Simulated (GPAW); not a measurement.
# SrAlGeH (P3m1): changed settings of a GW run in GPAW

What do changed inputs do to GW on SrAlGeH (P3m1)?

Main program and level: GPAW 26.7.0; LDA and many-body steps on it, plane waves.

## Step 1: The starting structure

Symmetry: P3m1, No. 156, trigonal system. The conventional cell has a = 4.266 Å, b = 4.266 Å, c = 4.967 Å, α = 90.00°, β = 90.00°, γ = 120.00°. Nearest to Sr lie 3 H at 2.51 Å. Al has 1 H at 1.75 Å and 3 Ge at 2.52 Å nearest. Ge has 3 Al at 2.52 Å nearest. Nearest to H lie 1 Al at 1.75 Å and 3 Sr at 2.51 Å. Farther neighbours are not listed.

Coordinates:

```cif
data_structure
_symmetry_space_group_name_H-M 'P3m1'
_symmetry_Int_Tables_number 156
_cell_length_a 4.2658
_cell_length_b 4.2658
_cell_length_c 4.9673
_cell_angle_alpha 90.000
_cell_angle_beta 90.000
_cell_angle_gamma 120.000
_cell_volume 78.28
loop_
_atom_site_label
_atom_site_type_symbol
_atom_site_symmetry_multiplicity
_atom_site_Wyckoff_symbol
_atom_site_fract_x
_atom_site_fract_y
_atom_site_fract_z
_atom_site_occupancy
Sr1 Sr 1 b 0.33333 0.66667 0.00460 1
Al1 Al 1 a 0.00000 0.00000 0.45805 1
Ge1 Ge 1 c 0.66667 0.33333 0.56130 1
H1 H 1 a 0.00000 0.00000 0.10525 1
```

The cell and positions are those that the Materials Project relaxed with its own functionals (PBE, PBE+U or r2SCAN), kept fixed.

## Step 2: Base

This step: GPAW 26.7.0; G0W0 on LDA, plane waves, PAW.

G0W0 replaces the xc potential by the self-energy, built once from these orbitals. Only a window of levels is corrected, while the sums run over the empty bands that the input names.

Input file run.py:

```python
import json
import numpy as np
from gpaw.mpi import world
from gpaw.response.g0w0 import G0W0

gw = G0W0('full.gpw',
    filename='gw',
    kpts=[0, 1, 2],
    bands=(7, 11),
    ecut=39,
    nbands=43,
    integrate_gamma='WS',
    ppa=True)
gw.calculate()
res = {mode: {k: v for k, v in r.items() if k != 'sigma_eskwn'}
       for mode, r in gw.all_results.items()}

if world.rank == 0:
    with open('result.json', 'w') as f:
        json.dump(res, f, default=lambda x: x.tolist())
```

Run with:

```console
> mpirun -n 4 gpaw python run.py
```

Numbers of over 12 decimals in the logs are rounded to 6 here.

The program printed:

```text
Using integrator: PointIntegrator
FrequencyGridDescriptor(from 0.000+0.000j to 0.000+27.211j eV, 2 points)
Nonperiodic BCs:  [False False False]
Using integrator: PointIntegrator
FrequencyGridDescriptor(from 0.000+0.000j to 0.000+27.211j eV, 2 points)
Nonperiodic BCs:  [False False False]
  ___  _ _ _
 |   || | | |
 | | || | | |
 |__ ||_____|
 |___|

BZ k-points: Symmetries present (total): 6

  [... matrices ...]
18 k-points: 3 x 3 x 2 Monkhorst-Pack grid + [0.000000,0.000000,1/4]
6 k-points in the irreducible part of the Brillouin zone
       k-points in crystal coordinates                weights
   0:     0.00000000    0.00000000    0.00000000          1/18
   1:     0.00000000    0.00000000    0.50000000          1/18
   2:     0.33333333    0.00000000    0.00000000          6/18
   3:     0.33333333    0.00000000    0.50000000          6/18
   4:     0.33333333    0.33333333    0.00000000          2/18
   5:     0.33333333    0.33333333    0.50000000          2/18

Distributing spins, k-points and bands (1 x 3 x 4) over 4 processes
Number of blocks: 1

Quasi particle states:
k-points (IBZ indices): [0, 1, 2]
Band range: (7, 11)
  [... matrices ...]
Computational parameters:
Plane wave cut-off: 39 eV
Number of bands: 43
Coulomb cutoff: None
Broadening: 0.1 eV

fxc modes: GW
Kernel: RPA
Using Godby-Needs plasmon-pole approximation:
  Fitting energy: i*E0, E0 = 1.000 Hartree
Summing all q:

Calculating screened Coulomb potential
No Coulomb truncation
FrequencyGridDescriptor(from 0.000+0.000j to 0.000+27.211j eV, 2 points)
Removing empty qpoint cache files...

Calculating chi0 body with:
    Ground state adapter containing:
    Number of spins: 1
    Number of kpoints: 18
    Number of irreducible kpoints: 6
    Number of completely occupied states: 9
    Number of partially occupied states: 9
    Occupied states memory: 2.574921 M / cpu

    Linear response parametrization:
    q_c: [0.0, 0.0, 0.0]
    Number of frequency points: 2
    Planewave cutoff: 39.0
    Number of bands: 43
    Number of planewaves: 41
    Broadening (eta): 1e-06
    comm.size: 4
    kncomm.size: 4
    blockcomm.size: 1

    Memory estimate of potentially large arrays:
        chi0_wGG: 0.051300 M / cpu
Integrating chi0 body.

Symmetries of q_c:
    Direct symmetries (Uq -> q): 6
    Indirect symmetries (TUq -> q): 6
In total 12 allowed symmetries.

  [... matrices ...]
6 groups of equivalent kpoints. 66.666667% reduction.

Integral kind: response function
Integrating chi0 head and wings.

Symmetries of q_c:
    Direct symmetries (Uq -> q): 6
    Indirect symmetries (TUq -> q): 6
In total 12 allowed symmetries.

  [... matrices ...]
6 groups of equivalent kpoints. 66.666667% reduction.

Integral kind: response function wings

Calculating chi0 body with:
    Ground state adapter containing:
    Number of spins: 1
    Number of kpoints: 18
    Number of irreducible kpoints: 6
    Number of completely occupied states: 9
    Number of partially occupied states: 9
    Occupied states memory: 2.574921 M / cpu

[... the further q-points ...]

Results:
f:      Occupation numbers
eps:     KS-eigenvalues [eV]
vxc:     KS vxc [eV]
exx:     Exact exchange [eV]
sigma:   Self-energies [eV]
dsigma:  Self-energy derivatives
Z:       Renormalization factors
qp:      QP-energies [eV]

k-point 0 (0): (0.000, 0.000, 0.000)                GW
band       f     eps     vxc     exx   sigma  dsigma       Z      qp
                                                                   GW
   7   1.000   4.710 -12.355 -13.599   1.658  -0.276   0.783   5.034
   8   1.000   4.710 -12.355 -13.599   1.658  -0.276   0.783   5.034
   9   0.000   6.538 -12.143  -7.671  -3.375  -0.272   0.786   7.400
  10   0.000   8.419 -11.311  -6.574  -3.681  -0.275   0.784   9.246

k-point 1 (1): (0.000, 0.000, 0.500)                GW
band       f     eps     vxc     exx   sigma  dsigma       Z      qp
                                                                   GW
   7   1.000   5.119 -12.798 -14.069   1.719  -0.274   0.785   5.471
   8   1.000   5.294 -11.680 -12.768   1.429  -0.271   0.787   5.562
[...]
k-point 2 (2): (0.333, 0.000, 0.000)                GW
band       f     eps     vxc     exx   sigma  dsigma       Z      qp
                                                                   GW
[...]
8   1.000   4.393 -11.160 -12.214   1.383  -0.280   0.781   4.649
   9   0.000   6.305 -10.843  -6.656  -3.322  -0.267   0.790   6.988
  10   0.000   7.534 -11.013  -6.564  -3.503  -0.260   0.794   8.285
```

It took 11 s on 4 MPI ranks of Arm Neoverse V1, shared host; peak memory 1.3 GiB; 40 s of CPU time.

This step gave:

```
G0W0 gap on the points computed              : 1.426 eV
least direct G0W0 gap on the computed points : 2.132 eV
Z at the valence top                         : 0.7871
Z at the conduction bottom                   : 0.7895
starting gap on the mesh                     : 1.011 eV
k of the valence top                         : 0, 0, 0.5
k of the conduction bottom                   : 0.3333, 0, 0
```

The gap on the mesh goes from 1.01 eV to 1.43 eV, a correction of +0.41 eV.

## Step 3: Low response cutoff

Edit run.py of step 2 so:

```diff
@@ -9,4 +9,4 @@
     bands=(7, 11),
-    ecut=39,
-    nbands=43,
+    ecut=10,
+    nbands=66,
     integrate_gamma='WS',
```

Run with:

```console
> mpirun -n 4 gpaw python run.py
```

The program printed:

```text
Using integrator: PointIntegrator
FrequencyGridDescriptor(from 0.000+0.000j to 0.000+27.211j eV, 2 points)
Nonperiodic BCs:  [False False False]
Using integrator: PointIntegrator
FrequencyGridDescriptor(from 0.000+0.000j to 0.000+27.211j eV, 2 points)
Nonperiodic BCs:  [False False False]
  ___  _ _ _
 |   || | | |
 | | || | | |
 |__ ||_____|
 |___|

BZ k-points: Symmetries present (total): 6

  [... matrices ...]
18 k-points: 3 x 3 x 2 Monkhorst-Pack grid + [0.000000,0.000000,1/4]
6 k-points in the irreducible part of the Brillouin zone
       k-points in crystal coordinates                weights
   0:     0.00000000    0.00000000    0.00000000          1/18
   1:     0.00000000    0.00000000    0.50000000          1/18
   2:     0.33333333    0.00000000    0.00000000          6/18
   3:     0.33333333    0.00000000    0.50000000          6/18
   4:     0.33333333    0.33333333    0.00000000          2/18
   5:     0.33333333    0.33333333    0.50000000          2/18

Distributing spins, k-points and bands (1 x 3 x 4) over 4 processes
Number of blocks: 1

Quasi particle states:
k-points (IBZ indices): [0, 1, 2]
Band range: (7, 11)
  [... matrices ...]
Computational parameters:
Plane wave cut-off: 10 eV
Number of bands: 66
Coulomb cutoff: None
Broadening: 0.1 eV

fxc modes: GW
Kernel: RPA
Using Godby-Needs plasmon-pole approximation:
  Fitting energy: i*E0, E0 = 1.000 Hartree
Summing all q:

Calculating screened Coulomb potential
No Coulomb truncation
FrequencyGridDescriptor(from 0.000+0.000j to 0.000+27.211j eV, 2 points)
Removing empty qpoint cache files...

Calculating chi0 body with:
    Ground state adapter containing:
    Number of spins: 1
    Number of kpoints: 18
    Number of irreducible kpoints: 6
    Number of completely occupied states: 9
[...]
Memory estimate of potentially large arrays:
        chi0_wGG: 0.000274658 M / cpu
Integrating chi0 body.

Symmetries of q_c:
    Direct symmetries (Uq -> q): 6
    Indirect symmetries (TUq -> q): 6
In total 12 allowed symmetries.

  [... matrices ...]
6 groups of equivalent kpoints. 66.666667% reduction.

Integral kind: response function
Integrating chi0 head and wings.

Symmetries of q_c:
    Direct symmetries (Uq -> q): 6
    Indirect symmetries (TUq -> q): 6
In total 12 allowed symmetries.

  [... matrices ...]
6 groups of equivalent kpoints. 66.666667% reduction.

Integral kind: response function wings

Calculating chi0 body with:
    Ground state adapter containing:
    Number of spins: 1
    Number of kpoints: 18
    Number of irreducible kpoints: 6
    Number of completely occupied states: 9
    Number of partially occupied states: 9
    Occupied states memory: 2.574921 M / cpu

[... the further q-points ...]

Results:
f:      Occupation numbers
eps:     KS-eigenvalues [eV]
vxc:     KS vxc [eV]
exx:     Exact exchange [eV]
sigma:   Self-energies [eV]
dsigma:  Self-energy derivatives
Z:       Renormalization factors
qp:      QP-energies [eV]

k-point 0 (0): (0.000, 0.000, 0.000)                GW
band       f     eps     vxc     exx   sigma  dsigma       Z      qp
                                                                   GW
   7   1.000   4.710 -12.355 -13.599   1.900  -0.233   0.811   5.242
   8   1.000   4.710 -12.355 -13.599   1.900  -0.233   0.811   5.242
   9   0.000   6.538 -12.143  -7.671  -3.101  -0.230   0.813   7.652
[...]
k-point 1 (1): (0.000, 0.000, 0.500)                GW
band       f     eps     vxc     exx   sigma  dsigma       Z      qp
                                                                   GW
[...]
k-point 2 (2): (0.333, 0.000, 0.000)                GW
band       f     eps     vxc     exx   sigma  dsigma       Z      qp
                                                                   GW
[...]
9   0.000   6.305 -10.843  -6.656  -3.048  -0.230   0.813   7.231
  10   0.000   7.534 -11.013  -6.564  -3.221  -0.229   0.814   8.534
```

Elapsed: 11 s, on 4 MPI ranks; peak memory 1.3 GiB; 43 s of CPU time.

This step gave:

| Property | Result |
| --- | --- |
| G0W0 gap on the points computed | 1.508 eV |
| least direct G0W0 gap on the computed points | 2.230 eV |
| Z at the valence top | 0.8141 |
| Z at the conduction bottom | 0.8131 |
| starting gap on the mesh | 1.011 eV |
| k of the valence top | 0, 0, 0.5 |
| k of the conduction bottom | 0.3333, 0, 0 |

## Step 4: More bands than the file holds

Edit run.py of step 3 so:

```diff
@@ -9,4 +9,4 @@
     bands=(7, 11),
-    ecut=10,
-    nbands=66,
+    ecut=52,
+    nbands=819,
     integrate_gamma='WS',
```

Run with:

```console
> mpirun -n 4 gpaw python run.py
```

The program printed:

```text
Using integrator: PointIntegrator
FrequencyGridDescriptor(from 0.000+0.000j to 0.000+27.211j eV, 2 points)
Nonperiodic BCs:  [False False False]
Using integrator: PointIntegrator
FrequencyGridDescriptor(from 0.000+0.000j to 0.000+27.211j eV, 2 points)
Nonperiodic BCs:  [False False False]
  ___  _ _ _
 |   || | | |
 | | || | | |
 |__ ||_____|
 |___|

BZ k-points: Symmetries present (total): 6

  [... matrices ...]
18 k-points: 3 x 3 x 2 Monkhorst-Pack grid + [0.000000,0.000000,1/4]
6 k-points in the irreducible part of the Brillouin zone
       k-points in crystal coordinates                weights
   0:     0.00000000    0.00000000    0.00000000          1/18
   1:     0.00000000    0.00000000    0.50000000          1/18
   2:     0.33333333    0.00000000    0.00000000          6/18
   3:     0.33333333    0.00000000    0.50000000          6/18
   4:     0.33333333    0.33333333    0.00000000          2/18
   5:     0.33333333    0.33333333    0.50000000          2/18

Distributing spins, k-points and bands (1 x 3 x 4) over 4 processes
Number of blocks: 1

Quasi particle states:
k-points (IBZ indices): [0, 1, 2]
Band range: (7, 11)
  [... matrices ...]
Computational parameters:
Plane wave cut-off: 52 eV
Number of bands: 819
Coulomb cutoff: None
Broadening: 0.1 eV

fxc modes: GW
Kernel: RPA
Using Godby-Needs plasmon-pole approximation:
  Fitting energy: i*E0, E0 = 1.000 Hartree
Summing all q:

Calculating screened Coulomb potential
No Coulomb truncation
FrequencyGridDescriptor(from 0.000+0.000j to 0.000+27.211j eV, 2 points)
Removing empty qpoint cache files...

Calculating chi0 body with:
    Ground state adapter containing:
    Number of spins: 1
    Number of kpoints: 18
    Number of irreducible kpoints: 6
    Number of completely occupied states: 9
    Number of partially occupied states: 9
    Occupied states memory: 2.574921 M / cpu

    Linear response parametrization:
    q_c: [0.0, 0.0, 0.0]
    Number of frequency points: 2
    Planewave cutoff: 52.0
    Number of bands: 819
    Number of planewaves: 71
    Broadening (eta): 1e-06
    comm.size: 4
    kncomm.size: 4
    blockcomm.size: 1

    Memory estimate of potentially large arrays:
        chi0_wGG: 0.153839 M / cpu
Integrating chi0 body.

Symmetries of q_c:
    Direct symmetries (Uq -> q): 6
    Indirect symmetries (TUq -> q): 6
In total 12 allowed symmetries.

  [... matrices ...]
6 groups of equivalent kpoints. 66.666667% reduction.

Integral kind: response function

--- the script ended with ---
AssertionError: Increase GS-nbands or decrease chi0-nbands!
```

The job ended after 13 s (4 MPI ranks; peak memory 1.1 GiB).

The run stopped with an error after 13 s.

The program's words: AssertionError: Increase GS-nbands or decrease chi0-nbands!

The fault put into this input: more bands than the file holds.

## Step 5: The runs together

Times are wall times on 4 MPI ranks of Arm Neoverse V1, shared host, good to a factor of about two.

```
                run   mesh  bands  screening cutoff (eV)  DFT gap (eV)  gap on the mesh (eV)  direct (eV)  time
               base  3×3×2     43                     39         1.011                 1.426        2.132  11 s
low response cutoff  3×3×2     66                     10         1.011                 1.508        2.230  11 s
```

## Step 6: Outcome

| Property | Result |
| --- | --- |
| base | 1.426 eV |
| low response cutoff | 1.508 eV |
| known limits | not at the basis limit; no spin-orbit coupling; coarse k mesh |

Low response cutoff: +0.082 eV against base (keys changed: ecut_chi and nbands; the shift is their joint effect). Bands and cutoff are finite, so the gap is not at the basis limit. The miss can reach some tenths of an eV and take either sign; the mesh is an error of its own. These stock PAW sets were not made for GW; the filled d or f shell of Ge lies in the frozen core, which bears on start and correction. In the G0W0 runs levels were corrected at 3 k points alone, so a gap called «on the mesh» is the least over those, and an edge elsewhere would be missed. A denser mesh or path gives a starting gap of 0.63 eV: the GW mesh misses a band edge, so its gaps are not the fundamental one. The 3×3×2 mesh is coarse for this cell, which bears on the long-range parts of exchange and screening. The many-body steps are scalar-relativistic: spin-orbit coupling is not in them.

[Paths, hosts, dates, memory and timing lines, banners, echoed tables and standing remarks are left out of the program output.]

[Logs are printed without paths, hosts, clocks, repeated set-up lines and the standing remarks that a program may print on its own settings, such as how far it seeks lower states.]

[Runs of the session that timed out or met a known fault of the program may be left out.]

[Hosts, paths, dates, database ids (printed as entryN), source tags and the programs' standing remarks are cut or masked in the printed files.]
